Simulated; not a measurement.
**Cost against accuracy in the optics of WSO (model structure)**

Aim: to see which settings the spectrum of WSO (model structure) depends on, and what each costs. The structure is a model built here, which may or may not match a known phase.

Method: DFT, PBE, plane-wave PAW, default files, scalar-relativistic, independent-particle optical response without local fields.

## 1. The structure

The cell holds 3 atoms: 1 W, 1 S and 1 O. Its edges and angles: a = 2.880 Å, b = 2.880 Å, c = 29.460 Å, α = 90.0°, β = 90.0°, γ = 120.0°. The S of the upper face replaced by O in a single layer of WS2. Vacuum lies along c. The height across the vacuum is the one that the program set for its solve, not the one typed.

## 2. Relaxation

Spectra hang on bond lengths, so the cell is first brought to its minimum.

This step: DFT, PBE, plane-wave PAW, default files, scalar-relativistic, relaxation.

The input, input.yaml:

```yaml
crystal:
  lattice:
    - [2.87995161, 0.0, 0.0]
    - [-1.43997581, 2.49411125, 0.0]
    - [0.0, 0.0, 19.125]
  atoms:
    - { symbol: W, position: [0.0, 0.0, 0.5] }
    - { symbol: S, position: [0.33333333, 0.66666667, 0.42600938] }
    - { symbol: O, position: [0.33333333, 0.66666667, 0.57399062] }
  periodic: [true, true, false]
kpoints:
  mp_grid: { grid: [11, 11, 1] }
scf:
  occupations: { method: fermi_dirac, width: 0.05 }
hamiltonian:
  xc: pbe
  pseudopotentials: { kind: paw }
output:
  forces: true
  stress: true
relax:
  f_tol: 0.02
  max_steps: 50
  cell: {}
```

The run is started by

```console
$ dft run input.yaml --threads 4 --pin off --max-ram 8192MiB --backend cpu --events-out ev --progress --plain --runs-dir out
```

Numbers of over 12 decimals in the logs are rounded to 6 here.

The log of the run:

```text
[...]
F+E_penalty+E_count = -11855.67716299 eV   max|allowed force component| = 6.517e-4 eV/Å   (the final SCF, on the basis selected at the relaxed cell)
  cell:  # Å, volume = 230.4098 Å³
    - [3.005154, 3.0122490580903933e-9, 0]
    - [-1.502577, 2.602539488284, 0]
    - [0, 0, 29.46028243]
  atoms:
    - { symbol: W, position: [2.6680775051122654e-17, 5.336155050885926e-17, 0.329897] }
    - { symbol: S, position: [0.333333, 0.666667, 0.274403] }
    - { symbol: O, position: [0.333333, 0.666667, 0.369469] }
[key lines of the parts left out:]
SCF converged after 7 iterations
Free energy (F): -11855.677163 eV
Fermi energy:    -4.829246 eV
P = ½ c Tr σ = 0.0174 N/m
```

The job ended after 15 s (4 threads of Arm Neoverse V2, shared host; peak memory 0.5 GiB).

With the open boundary the program solves in a cell lengthened to 29.5 Å along the normal; volumes below are of that cell.

Step by step:

```csv
step,energy less that of the first step (eV),largest force component (eV/Å),volume (Å³)
1,0.0000,11.2217,211.61
2,-1.4682,1.6129,232.78
3,-1.5333,0.1429,229.39
4,-1.5337,0.0105,230.17
5,-1.5338,0.0064,230.00
6*,-1.5455,0.0072,230.00
7,-1.5454,0.0006,230.41
8*,-1.5456,0.0007,230.41
```

Relaxation steps marked * repeat the geometry before them on a plane-wave basis chosen anew for their cell, so energy and pressure can jump there.

The run keeps the 6 symmetry operations that it works with, so distortions that break them were not tested.

```csv
cell as run,before,after,change
a (Å),2.880,3.005,+4.3 %
b (Å),2.880,3.005,+4.3 %
```

The atoms that moved most (Å, along periodic axes as changes of fractional coordinates times the final cell, across vacuum about the mean position):

```csv
atom,dx,dy,dz,length
W1,0.000,0.000,0.156,0.156
O3,0.000,0.000,-0.093,0.093
S2,0.000,0.000,-0.063,0.063
```

The relaxed structure:

```cif
data_structure
_symmetry_space_group_name_H-M 'P 1'
_symmetry_Int_Tables_number 1
_cell_length_a 3.0052
_cell_length_b 3.0052
_cell_length_c 29.4603
_cell_angle_alpha 90.000
_cell_angle_beta 90.000
_cell_angle_gamma 120.000
_cell_volume 230.41
loop_
_atom_site_label
_atom_site_type_symbol
_atom_site_fract_x
_atom_site_fract_y
_atom_site_fract_z
_atom_site_occupancy
W1 W 0.00000 0.00000 0.32990 1
S2 S 0.33333 0.66667 0.27440 1
O3 O 0.33333 0.66667 0.36947 1
```

The relaxation ends with a largest force component of 6.5e-4 eV/Å.

## 3. Spectrum

The spectrum is a sum over vertical transitions between filled and empty bands at the fixed density, so many empty bands are needed.

This step: DFT, PBE, plane-wave PAW, default files, scalar-relativistic, independent-particle optical response without local fields.

The input, input.yaml:

```yaml
crystal:
  lattice:
    - [3.00515375, 3.0e-09, 0.0]
    - [-1.5025768776, 2.6025394883, 0.0]
    - [0.0, 0.0, 29.46028243]
  atoms:
    - { symbol: W, position: [0.0, 0.0, 0.3298968388] }
    - { symbol: S, position: [0.3333333333, 0.6666666667, 0.2744031365] }
    - { symbol: O, position: [0.3333333333, 0.6666666667, 0.3694686933] }
  periodic: [true, true, false]
kpoints:
  mp_grid: { grid: [10, 10, 1] }
scf:
  occupations: { method: fixed }
hamiltonian:
  xc: pbe
  pseudopotentials: { kind: paw }
output:
  optics:
    e_range: [0, 10]
    de: 0.05
    sigma: 0.1
    nscf_kmesh: { grid: [18, 18, 1] }
    bands: { spectra_wanted_up_to: 10 }
```

The log of the run:

```text
[...]
Crystal: 3 atoms, lattice volume = 230.410 Å³
Basis set: ecut = 420 eV, 4359 PW (Γ)
Bands: 17, of which v1, the nominal top of the filled ones, is band 13 counted from 1 (12 counted from 0)
[...]
k-points: 14 of 100 (time reversal used)
[...]
SCF 1 converged in 13 iterations: F = -11855.677218 eV  dr2 = 6.89e-12
[...]
SCF converged after 13 iterations
Free energy (F): -11855.677218 eV
[...]
Fermi energy:    -5.614699 eV
[...]
(head of the table of spectra)
# eps_inf(xx yy zz) = 3.326182 3.326182 2.126382
# eps_inf_bands = all
# eps_inf_summed_bands(xx yy zz) = 3.288373 3.288373 2.075669
# eps_inf_completed(xx yy zz) = 3.326182 3.326182 2.126382
# k_sum = mesh_cells
# eps2_relative_error = 0.0008
# eps_inf_relative_error = 0.0040
# f_sum_n_eff(xx yy zz) = 17.220987 17.220987 16.374155 of n_electrons = 26.000000
# f_sum_n_eff_momentum_only(xx yy zz) = 16.743421 16.743421 16.088114
# n_bands = 34
# n_bands_set_by = photon_energy
# valid_up_to_ev = 14.660883
# evaluated_top_ev = 91.300000
# all_electron_strengths = true
# band_completion = completed
# lanczos_steps = 10
# wanted_up_to_ev = 10.000000
# change_inside_cells = 0.0006 (estimated)
```

Run time: 29 s. Hardware: 4 threads; peak memory 0.98 GiB.

Numbers from this step:

| Property | Result |
| --- | --- |
| static polarisability along x | 5.453 Å |
| onset (0.5 % absorbance, or the direct gap if higher) | 2.328 eV |
| strongest absorbance peak | 4.955 eV |
| peak absorbance | 27.91 % |
| least direct gap on the mesh | 2.328 eV |
| bands summed | 34 |
| spectra valid up to | 14.66 eV |
| program's estimate of the k-sum error in Im epsilon | 0.08 % |
| electrons in the f-sum | 17.22 |

The absorbance of the free sheet, E ∥ x or y has structure finer than the step of the table below, so its rows give means over 0.5 eV, whole bins alone (the curve runs from 0 to 10 eV). Peaks (eV: height): 3.30: 16.1, 4.20: 18.1, 4.95: 27.9, 8.55: 17.6.

The absorbance of the free sheet, E ∥ x or y by photon energy; means over each step:

```csv
photon energy (eV),"absorbance of the free sheet, E ∥ x or y (%)"
1.5,0
2.0,0.135
2.5,9.06
3.0,13.2
3.5,12.2
4.0,10.5
4.5,12.7
5.0,22.4
5.5,14.3
6.0,15.5
6.5,11.6
7.0,10.3
7.5,13.7
8.0,12.4
8.5,15.7
9.0,12.6
9.5,9.52
```

## 4. Biaxial strain, x -2.0 %, y -2.0 %

Deforming the cell changes overlaps and with them gaps and oscillator strengths.

input.yaml, as its differences from that of step 3:

```diff
@@ -2,4 +2,4 @@
   lattice:
-    - [3.00515375, 3.0e-09, 0.0]
-    - [-1.5025768776, 2.6025394883, 0.0]
+    - [2.945050675, 3.0e-09, 0.0]
+    - [-1.4725253401, 2.5504886985, 0.0]
     - [0.0, 0.0, 29.46028243]
```

The log of the run:

```text
[...]
Crystal: 3 atoms, lattice volume = 221.286 Å³
Basis set: ecut = 420 eV, 4239 PW (Γ)
Bands: 17, of which v1, the nominal top of the filled ones, is band 13 counted from 1 (12 counted from 0)
[...]
k-points: 14 of 100 (time reversal used)
[...]
SCF 1 converged in 15 iterations: F = -11855.617077 eV  dr2 = 6.42e-12
[...]
SCF converged after 15 iterations
Free energy (F): -11855.617077 eV
[...]
Fermi energy:    -5.692319 eV
[...]
(head of the table of spectra)
# eps_inf(xx yy zz) = 3.243684 3.243684 2.142065
# eps_inf_bands = all
# eps_inf_summed_bands(xx yy zz) = 3.203037 3.203037 2.089067
# eps_inf_completed(xx yy zz) = 3.243684 3.243684 2.142065
# k_sum = mesh_cells
# eps2_relative_error = 0.0008
# eps_inf_relative_error = 0.0041
# f_sum_n_eff(xx yy zz) = 17.134826 17.134826 16.354488 of n_electrons = 26.000000
# f_sum_n_eff_momentum_only(xx yy zz) = 16.621819 16.621819 16.048148
# n_bands = 33
# n_bands_set_by = photon_energy
# valid_up_to_ev = 13.809658
# evaluated_top_ev = 90.700000
# all_electron_strengths = true
# band_completion = completed
# lanczos_steps = 10
# wanted_up_to_ev = 10.000000
# change_inside_cells = 0.0005 (estimated)
```

Run time: 27 s. Hardware: 4 threads; peak memory 0.93 GiB.

Numbers from this step:

```
static polarisability along x                         : 5.260 Å
onset (0.5 % absorbance, or the direct gap if higher) : 2.568 eV
strongest absorbance peak                             : 5.213 eV
peak absorbance                                       : 28.02 %
least direct gap on the mesh                          : 2.568 eV
bands summed                                          : 33
spectra valid up to                                   : 13.81 eV
electrons in the f-sum                                : 17.13
```

The atoms keep their fractional positions in the strained cell; they aren't relaxed.

The absorbance of the free sheet has structure finer than the step of the table below, so its rows give means over 0.25 eV, whole bins alone (the curve runs from 0 to 10 eV). Peaks (eV: height): base run 3.300: 16.1, 4.200: 18.1, 4.950: 27.9, 8.550: 17.6; biaxial strain, x -2.0 %, y -2.0 % 3.400: 17.6, 4.500: 21.4, 5.200: 28.0, 6.400: 18.5, 7.950: 18.3, 9.000: 18.2.

The runs together. The absorbance of the free sheet by photon energy; means over each step:

```csv
photon energy (eV),base run (%),"biaxial strain, x -2.0 %, y -2.0 % (%)"
1.75,0,0
2.00,0.00572,0
2.25,2.47,0.0119
2.50,10.1,3.85
2.75,12.0,12.0
3.00,13.0,12.9
3.25,15.1,15.6
3.50,11.9,14.7
3.75,8.41,8.85
4.00,8.62,6.09
4.25,15.0,8.17
4.50,11.6,19.5
4.75,17.7,15.4
5.00,25.3,21.5
5.25,16.6,25.8
5.50,13.9,16.0
5.75,14.5,13.9
6.00,16.2,14.7
6.25,13.5,16.7
6.50,11.7,14.5
6.75,10.1,10.5
7.00,10.1,11.3
7.25,12.3,9.63
7.50,13.9,11.7
7.75,13.5,13.5
8.00,11.6,16.2
8.25,14.3,11.2
8.50,16.6,12.7
8.75,13.7,16.3
9.00,13.3,16.7
9.25,10.5,13.6
9.50,9.10,12.5
9.75,9.67,10.3
```

The static polarisability goes from 5.45 to 5.26 Å, the least direct gap goes from 2.33 to 2.57 eV, the onset goes from 2.33 to 2.57 eV and the strongest peak goes from 4.96 to 5.21 eV, at about the same cost.

## 5. Spin-orbit coupling

Spin-orbit coupling splits p, d and f bands, most on heavy atoms, and doubles the states to solve for.

This step: DFT, PBE, plane-wave PAW, default files, with spin-orbit coupling, independent-particle optical response without local fields.

input.yaml, the sections that differ from step 4:

```yaml
crystal:
  lattice:
    - [3.00515375, 3.0e-09, 0.0]
    - [-1.5025768776, 2.6025394883, 0.0]
    - [0.0, 0.0, 29.46028243]
  atoms:
    - { symbol: W, position: [0.0, 0.0, 0.3298968388] }
    - { symbol: S, position: [0.3333333333, 0.6666666667, 0.2744031365] }
    - { symbol: O, position: [0.3333333333, 0.6666666667, 0.3694686933] }
  periodic: [true, true, false]
hamiltonian:
  xc: pbe
  pseudopotentials: { kind: paw_fr }
magnetization:
  noncollinear: true
  spin_orbit: true
# kpoints, scf, output: as in step 4
```

The log of the run:

```text
[...]
Crystal: 3 atoms, lattice volume = 230.410 Å³
Basis set: ecut = 420 eV, 4359 PW (Γ)
Bands: 34, of which v1, the nominal top of the filled ones, is band 26 counted from 1 (25 counted from 0)
[...]
k-points: 14 of 100 (time reversal used)
[...]
SCF 1 converged in 16 iterations: F = -11880.278069 eV  dr2 = 5.88e-12
[...]
SCF converged after 16 iterations
Magnetization: |M| = 0.0000 μB,  M = (+0.0000, +0.0000, +0.0000) μB
[...]
Free energy (F): -11880.278069 eV
[...]
Fermi energy:    -5.610906 eV
[...]
(head of the table of spectra)
# eps_inf(xx yy zz) = 3.345754 3.345754 2.127609
# eps_inf_bands = all
# eps_inf_summed_bands(xx yy zz) = 3.305140 3.305140 2.074440
# eps_inf_completed(xx yy zz) = 3.345754 3.345754 2.127609
# k_sum = mesh_cells
# eps2_relative_error = 0.0006
# eps_inf_relative_error = 0.0041
# f_sum_n_eff(xx yy zz) = 17.016176 17.016176 16.199196 of n_electrons = 26.000000
# f_sum_n_eff_momentum_only(xx yy zz) = 16.591981 16.591981 15.981002
# n_bands = 66
# n_bands_set_by = photon_energy
# valid_up_to_ev = 13.637077
# evaluated_top_ev = 90.250000
# all_electron_strengths = true
# band_completion = completed
# lanczos_steps = 10
# wanted_up_to_ev = 10.000000
# change_inside_cells = 0.0005 (estimated)
```

The job ended after 3.2 min (4 threads; peak memory 1.9 GiB; 12 min of CPU time).

This step gave:

| Quantity | Value |
| --- | --- |
| static polarisability along x | 5.499 Å |
| onset (0.5 % absorbance, or the direct gap if higher) | 2.181 eV |
| strongest absorbance peak | 5.027 eV |
| peak absorbance | 21.47 % |
| least direct gap on the mesh | 2.181 eV |
| bands summed | 66 |
| spectra valid up to | 13.64 eV |
| program's estimate of the k-sum error in Im epsilon | 0.06 % |
| electrons in the f-sum | 17.02 |

The absorbance of the free sheet has structure finer than the step of the table below, so its rows give means over 0.25 eV, whole bins alone (the curve runs from 0 to 10 eV). Peaks (eV: height): base run 3.300: 16.1, 4.200: 18.1, 4.950: 27.9, 8.550: 17.6; spin-orbit coupling 3.050: 14.4, 4.400: 17.0, 5.050: 21.4, 7.650: 16.3, 8.650: 15.2.

The runs together. Absorbance of the free sheet against photon energy; means over each step:

```csv
photon energy (eV),base run (%),spin-orbit coupling (%)
1.75,0,2.2e-5
2.00,0.00572,0.349
2.25,2.47,5.62
2.50,10.1,8.72
2.75,12.0,11.8
3.00,13.0,13.8
3.25,15.1,12.9
3.50,11.9,11.9
3.75,8.41,9.12
4.00,8.62,9.79
4.25,15.0,11.6
4.50,11.6,14.9
4.75,17.7,17.7
5.00,25.3,20.8
5.25,16.6,18.2
5.50,13.9,14.4
5.75,14.5,14.7
6.00,16.2,15.8
6.25,13.5,14.1
6.50,11.7,11.9
6.75,10.1,11.2
7.00,10.1,10.2
7.25,12.3,11.0
7.50,13.9,14.1
7.75,13.5,14.6
8.00,11.6,12.2
8.25,14.3,13.9
8.50,16.6,14.7
8.75,13.7,14.2
9.00,13.3,13.3
9.25,10.5,11.5
9.50,9.10,9.71
9.75,9.67,9.56
```

The static polarisability goes from 5.45 to 5.50 Å, the least direct gap goes from 2.33 to 2.18 eV, the onset goes from 2.33 to 2.18 eV and the strongest peak goes from 4.96 to 5.03 eV, at 6.8 times the base run's time.

## 6. One more variant

In this try the input is made faulty on purpose, to show what that does.

This step: DFT, PBE, plane-wave PAW, default files, scalar-relativistic, independent-particle optical response without local fields.

input.yaml, as its differences from that of step 5:

```diff
@@ -14,8 +14,6 @@
   occupations: { method: fixed }
+  max_iter: 60
 hamiltonian:
   xc: pbe
-  pseudopotentials: { kind: paw_fr }
-magnetization:
-  noncollinear: true
-  spin_orbit: true
+  pseudopotentials: { kind: paw }
 output:
@@ -27 +25,2 @@
     bands: { spectra_wanted_up_to: 10 }
+    scheme: voigt
```

The log of the run:

```text
Error: YAML parse error: error: line 26 column 5: unknown variant `voigt`, expected one of fermi_dirac, gaussian, methfessel_paxton
  --> <input>:26:5
   |
24 |     nscf_kmesh: { grid: [18, 18, 1] }
25 |     bands: { spectra_wanted_up_to: 10 }
26 |     scheme: voigt
   |     ^ unknown variant `voigt`, expected one of fermi_dirac, gaussian, methfessel_paxton
```

Wall time 0.02 s (4 threads); peak memory 0.023 GiB.

The run ended with an error.

The program's message: “Error: YAML parse error: error: line 26 column 5: unknown variant `voigt`, expected one of fermi_dirac, gaussian, methfessel_paxton”

The change that led to it: output.optics.scheme = "voigt".

The base run's input doesn't have this fault.

## 7. Sum at the mesh points, 18×18×1

Without k·p interpolation the sum runs over the mesh points alone, as most programs do it; it is cheaper and noisier.

input.yaml, as its differences from that of step 6:

```diff
@@ -14,3 +14,2 @@
   occupations: { method: fixed }
-  max_iter: 60
 hamiltonian:
@@ -24,3 +23,3 @@
     nscf_kmesh: { grid: [18, 18, 1] }
+    kdotp_interpolation: "off"
     bands: { spectra_wanted_up_to: 10 }
-    scheme: voigt
```

The log of the run:

```text
[...]
Crystal: 3 atoms, lattice volume = 230.410 Å³
Basis set: ecut = 420 eV, 4359 PW (Γ)
Bands: 17, of which v1, the nominal top of the filled ones, is band 13 counted from 1 (12 counted from 0)
[...]
k-points: 14 of 100 (time reversal used)
[...]
SCF 1 converged in 13 iterations: F = -11855.677218 eV  dr2 = 6.89e-12
[...]
SCF converged after 13 iterations
Free energy (F): -11855.677218 eV
[...]
Fermi energy:    -5.614699 eV
[...]
(head of the table of spectra)
# eps_inf(xx yy zz) = 3.325914 3.325914 2.126299
# eps_inf_bands = all
# eps_inf_summed_bands(xx yy zz) = 3.288087 3.288087 2.075549
# eps_inf_completed(xx yy zz) = 3.325914 3.325914 2.126299
# k_sum = mesh_points (output.optics.kdotp_interpolation: off)
# eps_inf_relative_error = 0.0059
# f_sum_n_eff(xx yy zz) = 17.223838 17.223838 16.373959 of n_electrons = 26.000000
# f_sum_n_eff_momentum_only(xx yy zz) = 16.743848 16.743848 16.084918
# n_bands = 34
# n_bands_set_by = photon_energy
# valid_up_to_ev = 14.771042
# evaluated_top_ev = 91.050000
# all_electron_strengths = true
# band_completion = completed
# lanczos_steps = 9
# wanted_up_to_ev = 10.000000
```

Run time: 18 s. Hardware: 4 threads; peak memory 0.67 GiB.

Numbers from this step:

- static polarisability along x: 5.453 Å
- least direct gap on the mesh: 2.328 eV
- bands summed: 34
- spectra valid up to: 14.77 eV
- electrons in the f-sum: 17.22

The sum runs over mesh points 0.13 Å⁻¹ apart with no interpolation, so peaks are partly noise of the mesh and static values carry its error.

(Part 1 of 2 ends here.)

[Logs are printed without paths, hosts, clocks, repeated set-up lines and the standing remarks that a program may print on its own settings, such as how far it seeks lower states.]

[Hosts, paths, dates, database ids (printed as entryN), source tags and the programs' standing remarks are cut or masked in the printed files.]
